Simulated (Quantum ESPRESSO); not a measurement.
# Angle-resolved view of monolayer H-MoS2, strain +3 %, part 2 of 5

Aim: the bands that angle-resolved photoemission would see on monolayer H-MoS2, strain +3 %, and the vacuum level.

Quantum ESPRESSO 7.5; DFT, PBEsol, plane waves, ultrasoft GBRV pseudopotentials, scalar-relativistic.

So far: Starting point; Projected DOS and spectra.

### 3. Relaxation

System of this step: MoS2. The cell holds 3 atoms: 2 S and 1 Mo. Its edges and angles: a = 3.264 Å, b = 3.264 Å, c = 18.130 Å, α = 90.0°, β = 90.0°, γ = 120.0°. It derives from MoS2. How the cell was made: sheets cut from a layered crystal; 1 sheet; biaxial strain (%): 3. Regions: L1, 1 atom (1 S); L2, 1 atom (1 Mo); L3, 1 atom (1 S). Vacuum lies along c.

The cut or typed positions aren't at rest, and spectra shift with geometry, so the relaxation comes first. A dispersion term is on.

File relax.in:

```
&control
  calculation = 'relax'
  prefix = 'pes'
  outdir = './tmp'
  pseudo_dir = './pp'
  tprnfor = .true.
  nstep = 45
  forc_conv_thr = 0.00117
/
&system
  ibrav = 0
  nat = 3
  ntyp = 2
  ecutwfc = 40.0
  ecutrho = 200.0
  occupations = 'smearing'
  nbnd = 21
  smearing = 'fd'
  degauss = 0.00147
  vdw_corr = 'dft-d3'
  dftd3_version = 4
/
&electrons
  conv_thr = 1.8e-08
  mixing_beta = 0.3
  electron_maxstep = 120
  mixing_mode = 'local-TF'
/
&ions
/
ATOMIC_SPECIES
S 32.0600 s_pbesol_v1.4.uspp.F.UPF
Mo 95.9500 mo_pbesol_v1.uspp.F.UPF
CELL_PARAMETERS angstrom
 3.264070000 0.000000000 0.000000000
 -1.632035000 2.826767540 0.000000000
 0.000000000 0.000000000 18.130296000
ATOMIC_POSITIONS crystal
S 0.666666667 0.333333333 0.586327769
Mo 0.333333333 0.666666667 0.500000000
S 0.666666667 0.333333333 0.413672231
K_POINTS automatic
6 6 1 0 0 0
```

Launch:

```bash
$ OMP_NUM_THREADS=1 mpirun -n 4 pw.x -nk 4 -in relax.in > relax.out
```

The log of the run:

```text
[banner, memory and clock lines left out]
Program PWSCF v.7.5 starts

          URL

     Message from routine setup:
     using ibrav=0 with symmetry is DISCOURAGED, use correct ibrav instead

     G-vector sticks info

     bravais-lattice index     =            0
     lattice parameter (alat)  =       6.1682  a.u.
     unit-cell volume          =    1128.8885 (a.u.)^3
     number of atoms/cell      =            3
     number of atomic types    =            2
     number of electrons       =        26.00
     number of Kohn-Sham states=           21
     kinetic-energy cutoff     =      40.0000  Ry
     charge density cutoff     =     200.0000  Ry
     scf convergence threshold =      1.8E-08
     mixing beta               =       0.3000
     number of iterations used =            8  local-TF  mixing
     energy convergence thresh.=      1.0E-04
     force convergence thresh. =      1.2E-03
     Exchange-correlation= SLA  PW   PSX  PSC
                           (   1   4  10   8   0   0   0)
     nstep                     =           45

     celldm(1)=   6.168198  celldm(2)=   0.000000  celldm(3)=   0.000000
     celldm(4)=   0.000000  celldm(5)=   0.000000  celldm(6)=   0.000000

     crystal axes: (cart. coord. in units of alat)
               a(1) = (   1.000000   0.000000   0.000000 )
               a(2) = (  -0.500000   0.866025   0.000000 )
               a(3) = (   0.000000   0.000000   5.554506 )

     reciprocal axes: (cart. coord. in units 2 pi/alat)
               b(1) = (  1.000000  0.577350 -0.000000 )
               b(2) = (  0.000000  1.154701  0.000000 )
               b(3) = (  0.000000 -0.000000  0.180034 )

     PseudoPot. # 1 for S  read from file:
     ./pp/s_pbesol_v1.4.uspp.F.UPF
     Pseudo is Ultrasoft + core correction, Zval =  6.0
     Generated by new atomic code, or converted to UPF format
     Using radial grid of  907 points,  6 beta functions with:
                l(1) =   0
                l(2) =   0
                l(3) =   1
                l(4) =   1
                l(5) =   2
                l(6) =   2
     Q(r) pseudized with  8 coefficients,  rinner =    1.300   1.300   1.300
                                                       1.300   1.300

     PseudoPot. # 2 for Mo read from file:
     ./pp/mo_pbesol_v1.uspp.F.UPF
     Pseudo is Ultrasoft + core correction, Zval = 14.0
     Generated by new atomic code, or converted to UPF format
     Using radial grid of  889 points,  6 beta functions with:
                l(1) =   0
                l(2) =   0
                l(3) =   1
                l(4) =   1
                l(5) =   2
                l(6) =   2
     Q(r) pseudized with  6 coefficients,  rinner =    1.000   1.000   1.000
                                                       1.000   1.000

     atomic species   valence    mass     pseudopotential
     S                 6.00    32.06000     S ( 1.00)
     Mo               14.00    95.95000     Mo( 1.00)

     12 Sym. Ops. (no inversion) found

   Cartesian axes

     site n.     atom                  positions (alat units)
         1        S      tau(   1) = (   0.5000000   0.2886751   3.2567610  )
         2        Mo     tau(   2) = (  -0.0000000   0.5773503   2.7772529  )
         3        S      tau(   3) = (   0.5000000   0.2886751   2.2977448  )

     DFT-D3 Dispersion Correction (3-body terms):
       Reference C6 values for interpolation:

         atom   Coordination number   C6
         S          0.000           268.01
         S          0.995           261.99
         S          1.990           251.62
         Mo         0.000          1691.79
         Mo         1.942          1004.01
         Mo        11.056           674.22

       Values used:

         atom   Coordination number  R0_AB[au]  C6      C8
         S          3.493            3.128    251.62  12327.25
         Mo         9.283            3.547    674.22  77634.20
         S          3.493            3.128    251.62  12327.25

         Molecular C6 ( Ry / a.u.^6 ) =      3323.66

     number of k points=     7  Fermi-Dirac smearing, width (Ry)=  0.0015
                       cart. coord. in units 2pi/alat
        k(    1) = (   0.0000000   0.0000000   0.0000000), wk =   0.0555556
        k(    2) = (   0.0000000   0.1924501   0.0000000), wk =   0.3333333
        k(    3) = (   0.0000000   0.3849002   0.0000000), wk =   0.3333333
        k(    4) = (   0.0000000  -0.5773503   0.0000000), wk =   0.1666667
        k(    5) = (   0.1666667   0.2886751   0.0000000), wk =   0.3333333
        k(    6) = (   0.1666667   0.4811252   0.0000000), wk =   0.6666667
        k(    7) = (   0.3333333   0.5773503   0.0000000), wk =   0.1111111

     Dense  grid:    53795 G-vectors     FFT dimensions: (  27,  27, 160)

     Smooth grid:    38681 G-vectors     FFT dimensions: (  25,  25, 144)

     Initial potential from superposition of free atoms

     starting charge      25.9990, renormalised to      26.0000

     negative rho (up, down):  2.518E-03 0.000E+00
     Starting wfcs are   21 randomized atomic wfcs

     per-process dynamical memory:    45.3 Mb

     Self-consistent Calculation

     iteration #  1     ecut=    40.00 Ry     beta= 0.30
     Davidson diagonalization with overlap
     ethr =  1.00E-02,  avg # of iterations =  7.3

     Threshold (ethr) on eigenvalues was too large:
     Diagonalizing with lowered threshold

     Davidson diagonalization with overlap
     ethr =  2.91E-04,  avg # of iterations =  6.1

     negative rho (up, down):  1.556E-03 0.000E+00

     total energy              =    -187.62804996 Ry
     estimated scf accuracy    <       0.09040280 Ry

     iteration #  2     ecut=    40.00 Ry     beta= 0.30
     Davidson diagonalization with overlap
     ethr =  3.48E-04,  avg # of iterations =  1.0

     negative rho (up, down):  3.082E-04 0.000E+00

     total energy              =    -187.60100843 Ry
     estimated scf accuracy    <       0.06488163 Ry

     iteration #  3     ecut=    40.00 Ry     beta= 0.30
     Davidson diagonalization with overlap
     ethr =  2.50E-04,  avg # of iterations =  2.4

     negative rho (up, down):  2.515E-04 0.000E+00

     total energy              =    -187.61041398 Ry
     estimated scf accuracy    <       0.01096640 Ry

     iteration #  4     ecut=    40.00 Ry     beta= 0.30
     Davidson diagonalization with overlap
     ethr =  4.22E-05,  avg # of iterations =  3.1

     negative rho (up, down):  1.933E-04 0.000E+00

     total energy              =    -187.60994292 Ry
     estimated scf accuracy    <       0.00755602 Ry

[...]
iteration #  8     ecut=    40.00 Ry     beta= 0.30
[...]
total energy              =    -187.61315866 Ry
     estimated scf accuracy    <          5.2E-09 Ry

     iteration #  9     ecut=    40.00 Ry     beta= 0.30
     Davidson diagonalization with overlap
     ethr =  1.99E-11,  avg # of iterations =  2.0

[...]
total energy              =    -187.61315866 Ry
     estimated scf accuracy    <          2.1E-09 Ry

     iteration # 10     ecut=    40.00 Ry     beta= 0.30
     Davidson diagonalization with overlap
     ethr =  7.99E-12,  avg # of iterations =  1.3

[...]
End of self-consistent calculation

[...]
k = 0.0000-0.5774 0.0000 (  4836 PWs)   bands (ev):

[...]
k = 0.1667 0.4811 0.0000 (  4825 PWs)   bands (ev):

[...]
k = 0.3333 0.5774 0.0000 (  4830 PWs)   bands (ev):

[...]
3.7314   6.1347   6.8199   8.6495   9.3925

     the Fermi energy is    -0.0419 ev

!    total energy              =    -187.61315867 Ry
     estimated scf accuracy    <          3.3E-10 Ry
     smearing contrib. (-TS)   =      -0.00000000 Ry
     internal energy E=F+TS    =    -187.61315867 Ry

     The total energy is F=E-TS. E is the sum of the following terms:
     one-electron contribution =    -933.04881303 Ry
     hartree contribution      =     466.98234313 Ry
     xc contribution           =     -35.90037257 Ry
     ewald contribution        =     314.40337506 Ry
     DFT-D3 Dispersion         =      -0.04969125 Ry

     convergence has been achieved in  10 iterations

     negative rho (up, down):  2.697E-03 0.000E+00

     Forces acting on atoms (cartesian axes, Ry/au):

     atom    1 type  1   force =    -0.00000000   -0.00000000    0.00034085
     atom    2 type  2   force =     0.00000000    0.00000000    0.00000000
     atom    3 type  1   force =     0.00000000    0.00000000   -0.00034085

     Total force =     0.000482     Total SCF correction =     0.000016
     Energy error            =      1.7E-04 Ry
     Gradient error          =      3.4E-04 Ry/Bohr

     number of scf cycles    =   4
     number of bfgs steps    =   3

     energy             old  =    -187.6129842659 Ry
     energy             new  =    -187.6131586657 Ry

     CASE: energy            _new < energy            _old

     new trust radius        =       0.0008751711 bohr
     new conv_thr            =       0.0000000002 Ry

ATOMIC_POSITIONS (crystal)
S                0.6666666670        0.3333333330        0.5835563143
Mo               0.3333333330        0.6666666670        0.5000000000
S                0.6666666670        0.3333333330        0.4164436857

     XML data file
     NEW-OLD atomic charge density approx. for the potential

     negative rho (up, down):  2.697E-03 0.000E+00

     per-process dynamical memory:    47.6 Mb

     Self-consistent Calculation

     iteration #  1     ecut=    40.00 Ry     beta= 0.30
     Davidson diagonalization with overlap
     ethr =  1.00E-06,  avg # of iterations =  2.0

     Threshold (ethr) on eigenvalues was too large:
     Diagonalizing with lowered threshold

     Davidson diagonalization with overlap
     ethr =  6.61E-10,  avg # of iterations =  4.3

     negative rho (up, down):  2.697E-03 0.000E+00

     total energy              =    -187.61315896 Ry
     estimated scf accuracy    <       0.00000007 Ry

     iteration #  2     ecut=    40.00 Ry     beta= 0.30
     Davidson diagonalization with overlap
     ethr =  2.60E-10,  avg # of iterations =  1.0

     negative rho (up, down):  2.696E-03 0.000E+00

     total energy              =    -187.61315895 Ry
     estimated scf accuracy    <       0.00000003 Ry

     iteration #  3     ecut=    40.00 Ry     beta= 0.30
     Davidson diagonalization with overlap
     ethr =  1.09E-10,  avg # of iterations =  2.0

     negative rho (up, down):  2.696E-03 0.000E+00

     total energy              =    -187.61315896 Ry
     estimated scf accuracy    <          3.0E-09 Ry

     iteration #  4     ecut=    40.00 Ry     beta= 0.30
     Davidson diagonalization with overlap
     ethr =  1.15E-11,  avg # of iterations =  3.1

     negative rho (up, down):  2.696E-03 0.000E+00

     total energy              =    -187.61315896 Ry
     estimated scf accuracy    <          2.0E-10 Ry

     iteration #  5     ecut=    40.00 Ry     beta= 0.30
     Davidson diagonalization with overlap
     ethr =  7.56E-13,  avg # of iterations =  4.0

     negative rho (up, down):  2.697E-03 0.000E+00

     End of self-consistent calculation

          k = 0.0000 0.0000 0.0000 (  4881 PWs)   bands (ev):

[...]
2.1327   4.2758   4.7433   4.7735   5.5417

          k = 0.0000 0.1925 0.0000 (  4799 PWs)   bands (ev):

[...]
2.3519   4.8456   5.2479   5.8142   6.4997

          k = 0.0000 0.3849 0.0000 (  4839 PWs)   bands (ev):

[...]
3.1675   6.1335   6.5716   6.7597   7.1148

          k = 0.0000-0.5774 0.0000 (  4836 PWs)   bands (ev):

   -61.6705 -35.9922 -35.7647 -35.7600 -13.1350 -12.7673  -6.4593  -5.3777
    -4.8349  -4.1176  -2.4099  -2.0806  -1.4274   1.1101   1.6240   2.9571
     3.4404   5.2022   6.9939   7.3571   8.0805

          k = 0.1667 0.2887 0.0000 (  4816 PWs)   bands (ev):

   -61.6808 -35.8690 -35.7822 -35.7532 -13.8379 -13.0044  -5.7554  -4.7093
    -4.4860  -3.9337  -3.0080  -1.7412  -1.5780   1.1828   1.5581   1.7116
     3.2385   5.8356   6.2013   6.7703   7.9571

          k = 0.1667 0.4811 0.0000 (  4825 PWs)   bands (ev):

   -61.6705 -35.9554 -35.8027 -35.7600 -13.1503 -12.7522  -6.0417  -5.5975
    -4.6393  -3.9376  -3.2417  -2.3137  -1.4341   1.1475   1.7362   2.5098
     3.4887   6.0687   7.6396   7.7171   8.2628

          k = 0.3333 0.5774 0.0000 (  4830 PWs)   bands (ev):

   -61.6671 -35.9218 -35.8822 -35.7527 -12.9072 -12.6417  -6.1124  -5.2943
    -4.8354  -4.4078  -3.5551  -2.7197  -0.9529   0.4313   2.4177   2.5667
     3.7303   6.1347   6.8181   8.6494   9.3921

     the Fermi energy is    -0.0423 ev

!    total energy              =    -187.61315896 Ry
     estimated scf accuracy    <          6.4E-11 Ry
     smearing contrib. (-TS)   =      -0.00000000 Ry
     internal energy E=F+TS    =    -187.61315896 Ry

     The total energy is F=E-TS. E is the sum of the following terms:
     one-electron contribution =    -932.93545948 Ry
     hartree contribution      =     466.92609108 Ry
     xc contribution           =     -35.89964691 Ry
     ewald contribution        =     314.34554387 Ry
     DFT-D3 Dispersion         =      -0.04968751 Ry

     convergence has been achieved in   5 iterations

     negative rho (up, down):  2.697E-03 0.000E+00

     Forces acting on atoms (cartesian axes, Ry/au):

     atom    1 type  1   force =     0.00000000    0.00000000   -0.00000713
     atom    2 type  2   force =     0.00000000    0.00000000    0.00000000
     atom    3 type  1   force =     0.00000000    0.00000000    0.00000713

     Total force =     0.000010     Total SCF correction =     0.000009
     SCF correction compared to forces is large: reduce conv_thr to get better values
     Energy error            =      2.9E-07 Ry
     Gradient error          =      7.1E-06 Ry/Bohr

     bfgs converged in   5 scf cycles and   4 bfgs steps
     (criteria: energy <  1.0E-04 Ry, force <  1.2E-03 Ry/Bohr)

     End of BFGS Geometry Optimization

     Final energy             =    -187.6131589560 Ry

     File ./tmp/pes.bfgs deleted, as requested
Begin final coordinates

ATOMIC_POSITIONS (crystal)
S                0.6666666670        0.3333333330        0.5835563143
Mo               0.3333333330        0.6666666670        0.5000000000
S                0.6666666670        0.3333333330        0.4164436857
End final coordinates

     XML data file, charge density, pseudopotentials, collected wavefunctions

                                        0.00s GPU  (     375 calls)
```

The job ended after 36 s (4 MPI ranks of Arm Neoverse V1, shared host; 2.4 min of CPU time).

The steps of the relaxation:

```csv
step,energy less that of the first step (eV),largest force (eV/Å)
1,0.0000,0.9040
2,-0.0277,0.5833
3,-0.0441,0.2115
4,-0.0464,0.0088
5,-0.0464,0.0002
```

The atoms that moved most (Å):

| atom | dx | dy | dz | length |
| --- | --- | --- | --- | --- |
| S1 | 0.000 | 0.000 | -0.050 | 0.050 |
| S3 | 0.000 | 0.000 | 0.050 | 0.050 |

The relaxed structure:

```xyz
3
Lattice="3.2641 0.0000 0.0000 -1.6320 2.8268 0.0000 0.0000 0.0000 18.1303" Properties=species:S:1:pos:R:3
S     1.6320    0.9423   10.5800
Mo    0.0000    1.8845    9.0651
S     1.6320    0.9423    7.5502
```

A gap read on the k-mesh alone can miss the band edges.

This step gave:

- free energy: -2552.6071 eV
- Fermi energy: -0.04233 eV
- gap on the k-mesh: 0.9440 eV

The relaxation ends 15 meV an atom lower, with a largest force of 1.8e-4 eV/Å.

[end of part 2 of 5]

[Logs are printed without paths, hosts, clocks, repeated set-up lines and the standing remarks that a program may print on its own settings, such as how far it seeks lower states.]

[Hosts, paths, dates, database ids (printed as entryN), source tags and the programs' standing remarks are cut or masked in the printed files.]

[Maps of the electrostatic potential energy from the unnamed code leave out the sawtooth potential of an applied field or a dipole correction, so their vacuum need not be flat; work functions include it.]
